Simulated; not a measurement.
## LiF (Griceite, Fm-3m): modes against uniaxial strain along [110]

Wanted: the shifts of the zone-centre modes of LiF (Griceite, Fm-3m) with strain.

Program: an electronic-structure code. Level of theory: DFT LDA, scalar-relativistic, plane waves, PAW; PAW set soft_1. Results are calculated unless marked as measured.

## Step 1: Set-up

It takes space group Fm-3m (No. 225, cubic). Conventional cell: a = 4.028 Å, b = 4.028 Å, c = 4.028 Å, α = 90.00°, β = 90.00°, γ = 90.00°. Li has 6 F at 2.01 Å nearest. Nearest to F lie 6 Li at 2.01 Å. Farther neighbours and most contacts between anions are not listed.

Structure file:

```cif
data_structure
_symmetry_space_group_name_H-M 'P 1'
_symmetry_Int_Tables_number 1
_cell_length_a 2.8482
_cell_length_b 2.8482
_cell_length_c 2.8482
_cell_angle_alpha 60.000
_cell_angle_beta 60.000
_cell_angle_gamma 60.000
_cell_volume 16.34
loop_
_atom_site_label
_atom_site_type_symbol
_atom_site_fract_x
_atom_site_fract_y
_atom_site_fract_z
_atom_site_occupancy
Li1 Li 0.00000 0.00000 0.00000 1
F2 F 0.50000 0.50000 0.50000 1
```

## Step 2: Relaxation

The cell and atoms are relaxed, since residual forces and stress would shift the frequencies.

input.yaml reads:

```yaml
crystal:
  lattice:
    - [0.0, 2.014, 2.014]
    - [2.014, 0.0, 2.014]
    - [2.014, 2.014, 0.0]
  atoms:
    - { symbol: Li, position: [0.0, 0.0, 0.0] }
    - { symbol: F, position: [0.5, 0.5, 0.5] }
kpoints:
  mp_grid: { grid: [10, 10, 10] }
hamiltonian:
  xc: lda
  pseudopotentials: { kind: paw, paw: { folder: soft_1 }, xc_functional: pbe }
scf:
  occupations: { method: gaussian, width: 0.02 }
output:
  forces: true
  stress: true
  eigenvalues: true
  write_density: true
  write_potential: true
  elf: true
  volumetric_format: npy
relax:
  adjacent_minimum: "off"
  f_tol: 0.005
  max_steps: 80
  cell: { stress_tol: 0.05 }
```

Run with:

```console
$ dft run input.yaml --threads 4 --pin off --max-ram 10240MiB --backend cpu --events-out ev --progress --plain --runs-dir out
```

Numbers of over 12 decimals in the logs are rounded to 6 here.

The program printed:

```text
Engine: dft, aarch64-unknown-linux-gnu
Pseudopotentials: kind: paw
Pseudopotential: Li, paw, valence charge 3, recommended cutoff 420 eV (normal), soft_1/Li.paw
Pseudopotential: F, paw, valence charge 7, recommended cutoff 420 eV (normal), soft_1/F.paw
Functional definition: SPW92
  exchange = slater_x
  correlation = pw_c
Crystal: 2 atoms, lattice volume = 16.338 Å³
Basis set: ecut = 420 eV, 331 PW (Γ)
Bands: 9, of which v1, the nominal top of the filled ones, is band 5 counted from 1 (4 counted from 0)
Symmetry: 48 space group operations
Space group: Fm-3m (ITA 225), of the structure as read, at distance tolerance 2.5e-5 Å
k-points: 47 of 1000
Non-local potential: Li, projectors of the file, l = 0: 3, l = 1: 2, l = 2: 1
Non-local potential: F, projectors of the file, l = 0: 2, l = 1: 2, l = 2: 1
PAW form: soft (Blöchl's): semilocal exchange-correlation on the pseudo side does not see the compensation charge
PAW frozen core: F, regenerated for the run's functional, and the local potential with it (the file was generated under x = pbe(κ = 0.804, μ = 0.219515), c = pbe(β = 0.066725))
PAW one-centre angular grid: Li, 110 points (default); XC on 64 Gauss nodes
PAW one-centre angular grid: F, 110 points (default); XC on 64 Gauss nodes
Initial density: superposition of atomic densities (chi_scale 0.1, normalization cell, long waves kept (reshape's long-wave potential 0.00 eV rms))
Initial wavefunctions: pseudopotential atomic-orbital guess
Functional: x = slater, c = lda
SCF iter   1: F=—  HF=-998.658595 eV  |F-HF|=—  |Δ(HF+E_count)|=         —  Δρ=6.37e-2  dr2=3.76e-1  ethr=3.10e-3  ⟨swp⟩=4.6  Hψ=2627  notcnv=0
preconditioner: auto → none  [insulator: Δε(μ)=8.155 eV  Ē_g=21.568 eV  σ=0.020 eV  W_gap=1.00  n_scr=0 (ndim 8)  ℏωp=26.0 eV  f_vac=0.000  D(μ)=0.00/eV (n_scr^D=0)  ε∞_Penn≈2.5]
SCF iter   2: F=—  HF=-998.670877 eV  |F-HF|=—  |Δ(HF+E_count)|=   1.23e-2  Δρ=3.42e-2  dr2=9.34e-2  ethr=3.10e-3  ⟨swp⟩=2.3  Hψ=1020  notcnv=0
SCF iter   3: F=—  HF=-998.671023 eV  |F-HF|=—  |Δ(HF+E_count)|=   1.45e-4  Δρ=1.43e-2  dr2=1.76e-2  ethr=9.34e-4  ⟨swp⟩=2.4  Hψ=749  notcnv=0
SCF iter   4: F=—  HF=-998.671223 eV  |F-HF|=—  |Δ(HF+E_count)|=   2.00e-4  Δρ=6.54e-4  dr2=3.65e-5  ethr=1.76e-4  ⟨swp⟩=2.5  Hψ=731  notcnv=0
SCF iter   5: F=—  HF=-998.671245 eV  |F-HF|=—  |Δ(HF+E_count)|=   2.19e-5  Δρ=3.32e-5  dr2=5.09e-8  ethr=1.00e-9  ⟨swp⟩=7.1  Hψ=2827  notcnv=0
SCF iter   6: F=-998.671245 eV  HF=-998.671245 eV  |F-HF|=1.66e-9  |Δ(HF+E_count)|=   1.02e-7  Δρ=5.92e-6  dr2=3.67e-9  ethr=5.09e-10  ⟨swp⟩=7.5  Hψ=2460  notcnv=0
SCF 1 converged in 6 iterations: F = -998.671245 eV  dr2 = 3.67e-9
  greatest PAW one-centre occupation: 1.000 electrons in one spin orbital (limit 2), on the Li atom at site 0 (counted from 0), in its partial waves of l = 0
relax step   1: F+E_penalty+E_count = -998.67124471 eV  Δ(F+E_penalty+E_count) = +0.000e0 eV  max|allowed force component| = 8.092e-29 eV/Å  Δτ_max = 0.0000 Å  P = -6.534 GPa  Ω = 16.338 Å³  (6 SCF iters, dr2 threshold 1.00e-7 eV, accepted)
Crystal: 2 atoms, lattice volume = 15.889 Å³
Initial density: handed on by an earlier stage of this run
Initial wavefunctions: those handed on with the density
iter 1 solved again at ethr=1.78e-6 eV; its pass at ethr=3.10e-3 eV (dr2=1.78e-4 eV) is discarded
SCF iter   1: F=—  HF=-998.688834 eV  |F-HF|=—  |Δ(HF+E_count)|=         —  Δρ=1.81e-3  dr2=1.94e-4  ethr=1.78e-6  ⟨swp⟩=1.1  Hψ=3455  notcnv=0
preconditioner: auto → none  [insulator: Δε(μ)=9.094 eV  Ē_g=22.504 eV  σ=0.020 eV  W_gap=1.00  n_scr=0 (ndim 8)  ℏωp=26.3 eV  f_vac=0.000  D(μ)=0.00/eV (n_scr^D=0)  ε∞_Penn≈2.4]
SCF iter   2: F=—  HF=-998.688775 eV  |F-HF|=—  |Δ(HF+E_count)|=   5.96e-5  Δρ=5.83e-4  dr2=3.45e-5  ethr=1.78e-6  ⟨swp⟩=2.7  Hψ=622  notcnv=0
SCF iter   3: F=—  HF=-998.688766 eV  |F-HF|=—  |Δ(HF+E_count)|=   8.16e-6  Δρ=3.71e-4  dr2=8.60e-6  ethr=3.45e-7  ⟨swp⟩=2.1  Hψ=633  notcnv=0
SCF iter   4: F=-998.688765 eV  HF=-998.688765 eV  |F-HF|=7.46e-9  |Δ(HF+E_count)|=   1.57e-6  Δρ=2.40e-5  dr2=2.68e-8  ethr=2.00e-9  ⟨swp⟩=5.0  Hψ=2103  notcnv=0
SCF 2 converged in 4 iterations: F = -998.688765 eV  dr2 = 2.68e-8
relax step   2: F+E_penalty+E_count = -998.68876479 eV  Δ(F+E_penalty+E_count) = -1.752e-2 eV  max|allowed force component| = 6.837e-29 eV/Å  Δτ_max = 0.0000 Å  P = -4.626 GPa  Ω = 15.889 Å³  energy of the carried Pulay correction = +1.821e-3 eV  (4 SCF iters, dr2 threshold 2.00e-7 eV, accepted)
Crystal: 2 atoms, lattice volume = 14.897 Å³
Basis set: ecut = 420 eV, 283 PW (Γ)
iter 1 solved again at ethr=1.16e-5 eV; its pass at ethr=3.10e-3 eV (dr2=1.16e-3 eV) is discarded
SCF iter   1: F=—  HF=-998.706709 eV  |F-HF|=—  |Δ(HF+E_count)|=         —  Δρ=4.52e-3  dr2=1.18e-3  ethr=1.16e-5  ⟨swp⟩=1.0  Hψ=3489  notcnv=0
preconditioner: auto → none  [insulator: Δε(μ)=9.724 eV  Ē_g=23.228 eV  σ=0.020 eV  W_gap=1.00  n_scr=0 (ndim 8)  ℏωp=27.2 eV  f_vac=0.000  D(μ)=0.00/eV (n_scr^D=0)  ε∞_Penn≈2.4]
SCF iter   2: F=—  HF=-998.706350 eV  |F-HF|=—  |Δ(HF+E_count)|=   3.59e-4  Δρ=1.39e-3  dr2=1.90e-4  ethr=1.16e-5  ⟨swp⟩=2.6  Hψ=781  notcnv=0
SCF iter   3: F=—  HF=-998.706302 eV  |F-HF|=—  |Δ(HF+E_count)|=   4.74e-5  Δρ=8.61e-4  dr2=4.37e-5  ethr=1.90e-6  ⟨swp⟩=2.3  Hψ=621  notcnv=0
SCF iter   4: F=—  HF=-998.706295 eV  |F-HF|=—  |Δ(HF+E_count)|=   7.21e-6  Δρ=5.53e-5  dr2=1.24e-7  ethr=2.00e-9  ⟨swp⟩=6.0  Hψ=2882  notcnv=0
SCF iter   5: F=-998.706295 eV  HF=-998.706295 eV  |F-HF|=2.94e-10  |Δ(HF+E_count)|=   4.53e-8  Δρ=3.38e-6  dr2=8.48e-10  ethr=1.24e-9  ⟨swp⟩=7.7  Hψ=2559  notcnv=0
SCF 3 converged in 5 iterations: F = -998.706295 eV  dr2 = 8.48e-10
relax step   3: F+E_penalty+E_count = -998.70629510 eV  Δ(F+E_penalty+E_count) = -1.753e-2 eV  max|allowed force component| = 3.593e-29 eV/Å  Δτ_max = 0.0000 Å  P = +0.588 GPa  Ω = 14.897 Å³  energy of the carried Pulay correction = +6.030e-3 eV  (5 SCF iters, dr2 threshold 2.00e-7 eV, accepted)
[...]
relax step   4: F+E_penalty+E_count = -998.70601194 eV  Δ(F+E_penalty+E_count) = +2.832e-4 eV  max|allowed force component| = 1.012e-29 eV/Å  Δτ_max = 0.0000 Å  P = -0.046 GPa  Ω = 15.002 Å³  energy of the carried Pulay correction = +5.569e-3 eV  (4 SCF iters, dr2 threshold 2.00e-7 eV, accepted)
[...]
relax step   5: F+E_penalty+E_count = -998.70258130 eV  Δ(F+E_penalty+E_count) = +3.431e-3 eV  max|allowed force component| = 9.475e-30 eV/Å  Δτ_max = 0.0000 Å  P = -0.517 GPa  Ω = 15.002 Å³  stress off target by 5.17e-1 GPa  SCF on the basis re-selected at this cell (its energy is not comparable with the rows above)  (5 SCF iters)
[...]
relax step   6: F+E_penalty+E_count = -998.70309017 eV  Δ(F+E_penalty+E_count) = -5.089e-4 eV  max|allowed force component| = 1.005e-29 eV/Å  Δτ_max = 0.0000 Å  P = +0.009 GPa  Ω = 14.916 Å³  energy of the carried Pulay correction = +3.711e-4 eV  (4 SCF iters, dr2 threshold 2.00e-7 eV, accepted)
iter 1 solved again at ethr=5.33e-6 eV; its pass at ethr=3.10e-3 eV (dr2=5.33e-4 eV) is discarded
SCF iter   1: F=—  HF=-998.702714 eV  |F-HF|=—  |Δ(HF+E_count)|=         —  Δρ=7.26e-5  dr2=1.16e-7  ethr=5.33e-6  ⟨swp⟩=1.7  Hψ=3444  notcnv=0
eigensolver tolerance schedule: the retry pair's looser diagonalisation over-reported the residual by 4605.99 of it (diagonalisation noise at an unbounded share of the residual, at the tolerance the schedule requests for it); recorded, not acted on — ethr = c·dr2/N_el stays at c = 1.0e-1
preconditioner: auto → none  [insulator: Δε(μ)=9.707 eV  Ē_g=23.209 eV  σ=0.020 eV  W_gap=1.00  n_scr=0 (ndim 8)  ℏωp=27.2 eV  f_vac=0.000  D(μ)=0.00/eV (n_scr^D=0)  ε∞_Penn≈2.4]
SCF iter   2: F=—  HF=-998.702714 eV  |F-HF|=—  |Δ(HF+E_count)|=   3.60e-7  Δρ=2.79e-5  dr2=3.06e-8  ethr=1.16e-9  ⟨swp⟩=2.0  Hψ=615  notcnv=0
SCF iter   3: F=—  HF=-998.702714 eV  |F-HF|=—  |Δ(HF+E_count)|=   3.98e-9  Δρ=1.41e-5  dr2=4.18e-9  ethr=3.06e-10  ⟨swp⟩=2.0  Hψ=547  notcnv=0
SCF iter   4: F=-998.702714 eV  HF=-998.702714 eV  |F-HF|=9.09e-12  |Δ(HF+E_count)|=  7.76e-10  Δρ=8.71e-7  dr2=1.92e-11  ethr=1.00e-12  ⟨swp⟩=3.3  Hψ=1688  notcnv=0
SCF 7 converged in 4 iterations: F = -998.702714 eV  dr2 = 1.92e-11
relax step   7: F+E_penalty+E_count = -998.70271368 eV  Δ(F+E_penalty+E_count) = +3.765e-4 eV  max|allowed force component| = 1.113e-29 eV/Å  Δτ_max = 0.0000 Å  P = -0.021 GPa  Ω = 14.916 Å³  stress off target by 2.14e-2 GPa  SCF on the basis re-selected at this cell (its energy is not comparable with the rows above)  (4 SCF iters)
basis re-selected at this cell: Δ(F+E_penalty+E_count) = +3.765e-4 eV, ΔP = -0.030 GPa vs the last step (what re-selecting the basis moved, of the pressure what is left beyond the Pulay correction that the steps carried, after the strain that the cell walked since its last selection, with what the two solves' SCF thresholds leave and, on support functions, any second-order correction that the steps lacked; it is no m [...]
SCF converged after 4 iterations
Free energy (F): -998.702714 eV
Harris-Foulkes:  -998.702714 eV  (|F-HF|=9.09e-12)
Internal energy: -998.702714 eV  (E = F + TS)
E sigma→0 (E₀):  -998.702714 eV
Fermi energy:    6.172737 eV
--- Per-component energies (eV) ---
  E_band       = -112.408799
  E_kinetic    = 215.530904
  E_local      = -625.402171  (includes V_loc(G=0)·N_el)
  E_nonlocal   = 70.477206
  E_hartree    = 214.247895
  E_xc         = -85.522342
  E_vxc        = -110.865273  (∫ρ·V_xc dr)
  E_paw        = -213.840375  (= ΣΔE_a)
  E_vpaw       = -90.646241  (= ΣTr[D̂ρ^β])
  E_aug_tail   = 0.001029  (compensation charges beyond the density's cutoff)
  E_ewald      = -574.308111
  E_core_change = 0.113252  (= ΣΔE_core)
  E_smearing   = -0.000000  (= −TS)
  E_closure    = -0.000000  (closes the sum)
  Σ components = -998.702714   (vs F -998.702714, Δ=0.00e0)
--- Forces (eV/Å), atoms counted from 1 ---
  atom   1  Li    -0.00000000     0.00000000    -0.00000000
  atom   2  F      0.00000000    -0.00000000     0.00000000
  max |Σ_I F_I| component: 2.19e-29 eV/Å
--- Stress (GPa, compression-positive) ---
       -0.021363       0.000000      -0.000000
       -0.000000      -0.021363      -0.000000
       -0.000000       0.000000      -0.021363
  P = ⅓ Tr σ = -0.0214 GPa (-0.214 kbar)
--- Band table (eV; the first three rows and the last of 47) ---
  k-point 0: bands = ["-38.2259", "-18.5188", "1.3190", "1.3190", "1.3190", "11.0265", "25.9459", "25.9459", "25.9459"]
  k-point 1: bands = ["-38.2162", "-18.4746", "0.9960", "1.2920", "1.2920", "11.3056", "23.0202", "24.5563", "24.5563"]
  k-point 2: bands = ["-38.1909", "-18.3549", "0.2194", "1.2236", "1.2236", "11.8885", "20.5055", "22.9567", "22.9567"]
  k-point 46: bands = ["-38.0976", "-17.6873", "-1.4827", "-0.7631", "0.3913", "16.6374", "16.8464", "19.2451", "21.5291"]
--- Relaxed structure (5 steps of the walk, 5 accepted, 2 SCFs on fresh bases) ---
  F+E_penalty+E_count = -998.70271368 eV   max|allowed force component| = 1.113e-29 eV/Å   (the final SCF, on the basis selected at the relaxed cell)
  cell:  # Å, volume = 14.9157 Å³
    - [0, 1.953758, 1.953758]
    - [1.953758, 0, 1.953758]
    - [1.953758, 1.953758, 0]
  atoms:
    - { symbol: Li, position: [0, 0, 0] }
    - { symbol: F, position: [0.5, 0.5, 0.5] }
```

It took 1.7 s on 4 threads of Arm Neoverse V1, shared host; peak memory 0.27 GiB; 5.2 s of CPU time.

Relaxation path:

```
step  energy less that of the first step (eV)  largest force component (eV/Å)  pressure (GPa)  volume (Å³)
   1                                   0.0000                          0.0000           -6.53        16.34
   2                                  -0.0175                          0.0000           -4.63        15.89
   3                                  -0.0350                          0.0000            0.59        14.90
   4                                  -0.0348                          0.0000           -0.05        15.00
  5*                                  -0.0313                          0.0000           -0.52        15.00
   6                                  -0.0318                          0.0000            0.01        14.92
  7*                                  -0.0315                          0.0000           -0.02        14.92
```

Relaxation steps marked * repeat the geometry before them on a plane-wave basis chosen anew for their cell, so energy and pressure can jump there.

Forces are held to the 48 operations that the run works with; a distortion that breaks them can't arise in this run.

```
conventional cell, symmetrised  before  after  change
                         a (Å)   4.028  3.908  -3.0 %
                         b (Å)   4.028  3.908  -3.0 %
                         c (Å)   4.028  3.908  -3.0 %
              volume (Å³/atom)    8.17   7.46  -8.7 %
```

Final coordinates:

```
Li F
1.0
     0.00000    1.95376    1.95376
     1.95376    0.00000    1.95376
     1.95376    1.95376    0.00000
Li F
1 1
Cartesian
  0.0000 0.0000 0.0000
  1.9538 1.9538 1.9538
```

Numbers from this step:

* pressure: -0.02136 GPa
* gap on the k-mesh: 9.707 eV
* volume per atom: 7.458 Å³

Valence density in the ac plane of the conventional cell at fractional y = 0.000, with atoms of Li and F within 0.2 Å of it. It is the smooth field of the valence electrons, not physical close to the nuclei.

Ten even steps from '_' (0 e/Å³) to '@' (13 e/Å³), each cell a mean:
```
==..______::++##==..______--
____________::::..__________
____________________________
____________________________
..________________________..
++--________..::..______..==
@@++..______==**::______::##
##==..______--==..______::++
::..______________________::
____________________________
____________________________
____________....____________
::..______..==++--________..
**::______::##@@++..______==
```
Columns run along a (3.9 Å), rows up along c (3.9 Å), edges of the conventional cell, whose origin can differ from the input's. Atoms in or near the plane, at fractional coordinates: Li at (0.00, 0.00), Li at (0.50, 0.50), F at (0.50, 0.00), F at (0.00, 0.50).

Electrostatic potential energy in the ac plane of the conventional cell at fractional y = 0.000, with atoms of Li and F within 0.2 Å of it. With pseudopotentials it is smooth inside the atoms' cores, unlike the true potential.

Ten even steps from '_' (-41 eV) to '@' (8 eV), each cell a mean:
```
::==##@@%%==____..**@@%%**--
++**%%@@@@##==--++%%@@@@##**
%%@@@@@@@@@@%%%%@@@@@@@@@@%%
@@@@@@@@@@@@@@@@@@@@@@@@@@@@
++##@@@@@@%%##**##@@@@@@%%**
..--##@@@@**==--++##@@@@++..
__..++@@%%++::..--**@@%%--__
__..**@@%%**--::==##@@%%==__
--++%%@@@@##**++**%%@@@@##==
%%@@@@@@@@@@%%%%@@@@@@@@@@%%
@@@@@@@@@@@@@@@@@@@@@@@@@@@@
**##@@@@@@%%**++##@@@@@@%%##
--++##@@@@++....--##@@@@**==
..--**@@%%--____..++@@%%++::
```
Columns run along a (3.9 Å; values clipped at the 3rd and 97th percentile), rows up along c (3.9 Å), edges of the conventional cell, whose origin can differ from the input's. Atoms in or near the plane, at fractional coordinates: Li at (0.00, 0.00), Li at (0.50, 0.50), F at (0.50, 0.00), F at (0.00, 0.50).

ELF in the ac plane of the conventional cell at fractional y = 0.000, with atoms of Li and F within 0.2 Å of it. It is the smooth field of the valence electrons, not physical close to the nuclei.

Ten even steps from '0' (0.03) to '9' (0.94), each cell a mean:
```
85027876885027
20015788873002
00002577641000
54200122200135
87620001000478
78740056302688
57850289612786
68850278502787
88730022001578
76410000000257
22001355420012
10004788762000
63026887874005
96127865785028
```
Columns run along a (3.9 Å), rows up along c (3.9 Å), edges of the conventional cell, whose origin can differ from the input's. Atoms in or near the plane, at fractional coordinates: Li at (0.00, 0.00), Li at (0.50, 0.50), F at (0.50, 0.00), F at (0.00, 0.50).

In this step the volume went from 8.17 to 7.46 Å³/atom.

## Step 3: Bringing the structure to rest

The relaxation is repeated from its end on the same settings, as a check that it has come to rest.

Edit input.yaml of step 2 so:

```diff
@@ -2,5 +2,5 @@
   lattice:
-    - [0.0, 2.014, 2.014]
-    - [2.014, 0.0, 2.014]
-    - [2.014, 2.014, 0.0]
+    - [0.0, 1.9537582109, 1.9537582109]
+    - [1.9537582109, 0.0, 1.9537582109]
+    - [1.9537582109, 1.9537582109, 0.0]
   atoms:
```

The program printed:

```text
[...]
Crystal: 2 atoms, lattice volume = 14.916 Å³
Basis set: ecut = 420 eV, 283 PW (Γ)
Bands: 9, of which v1, the nominal top of the filled ones, is band 5 counted from 1 (4 counted from 0)
Symmetry: 48 space group operations
[...]
k-points: 47 of 1000
[...]
P = ⅓ Tr σ = -0.0214 GPa (-0.214 kbar)
--- Band table (eV; the first three rows and the last of 47) ---
[...]
--- Relaxed structure (1 steps of the walk, 1 accepted, 1 SCFs on fresh bases) ---
[...]
cell:  # Å, volume = 14.9157 Å³
    - [0.0, 1.9537582109, 1.9537582109]
    - [1.9537582109, 0.0, 1.9537582109]
    - [1.9537582109, 1.9537582109, 0.0]
  atoms:
    - { symbol: Li, position: [0.0, 0.0, 0.0] }
    - { symbol: F, position: [0.5, 0.5, 0.5] }
[key lines of the parts left out:]
SCF converged after 4 iterations
Free energy (F): -998.702714 eV
Fermi energy:    6.172737 eV
```

Elapsed: 0.58 s, on 4 threads; peak memory 0.26 GiB; 1.6 s of CPU time.

Little changed from the start: no atom moved by 0.005 Å and no cell edge by 0.1 %.

Numbers from this step:

```
pressure : -0.02135 GPa
```

In this step the volume went from 7.46 to 7.46 Å³/atom.

## Step 4: Tight relaxation

Phonons need small forces and stress, so the relaxation is finished with tight tolerances on 12×12×12 k points.

input.yaml, the sections that differ from step 3:

```yaml
kpoints:
  mp_grid: { grid: [12, 12, 12] }
scf:
  occupations: { method: fixed }
output:
  forces: true
  stress: true
  eigenvalues: true
relax:
  adjacent_minimum: "off"
  f_tol: 0.001
  max_steps: 60
  cell: { stress_tol: 0.01 }
# crystal, hamiltonian: as in step 3
```

The program printed:

```text
[...]
Crystal: 2 atoms, lattice volume = 14.916 Å³
Basis set: ecut = 420 eV, 283 PW (Γ)
Bands: 9, of which v1, the nominal top of the filled ones, is band 5 counted from 1 (4 counted from 0)
Symmetry: 48 space group operations
[...]
k-points: 72 of 1728
[...]
P = ⅓ Tr σ = -0.0039 GPa (-0.039 kbar)
--- Band table (eV; the first three rows and the last of 72) ---
[...]
--- Relaxed structure (3 steps of the walk, 3 accepted, 1 SCFs on fresh bases) ---
[...]
cell:  # Å, volume = 14.9126 Å³
    - [0, 1.953626, 1.953626]
    - [1.953626, 0, 1.953626]
    - [1.953626, 1.953626, 0]
  atoms:
    - { symbol: Li, position: [0, 0, 0] }
    - { symbol: F, position: [0.500000, 0.500000, 0.500000] }
[key lines of the parts left out:]
SCF converged after 5 iterations
Free energy (F): -998.702733 eV
Fermi energy:    1.321657 eV
```

The job ended after 1.1 s (4 threads; peak memory 0.26 GiB; 3.3 s of CPU time).

Little changed from the start: no atom moved by 0.005 Å and no cell edge by 0.1 %.

Numbers from this step:

```yaml
pressure: -0.003897 GPa
gap_on_the_k_mesh: 9.709 eV
volume_per_atom: 7.456 Å³
```

The forces vanish by symmetry and the pressure is -0.004 GPa, within the tolerances set. The cell now holds 7.46 Å³/atom.

(Part 1 of 3 ends here.)

[Logs are printed without paths, hosts, clocks, repeated set-up lines and the standing remarks that a program may print on its own settings, such as how far it seeks lower states.]

[Hosts, paths, dates, database ids (printed as entryN), source tags and the programs' standing remarks are cut or masked in the printed files.]
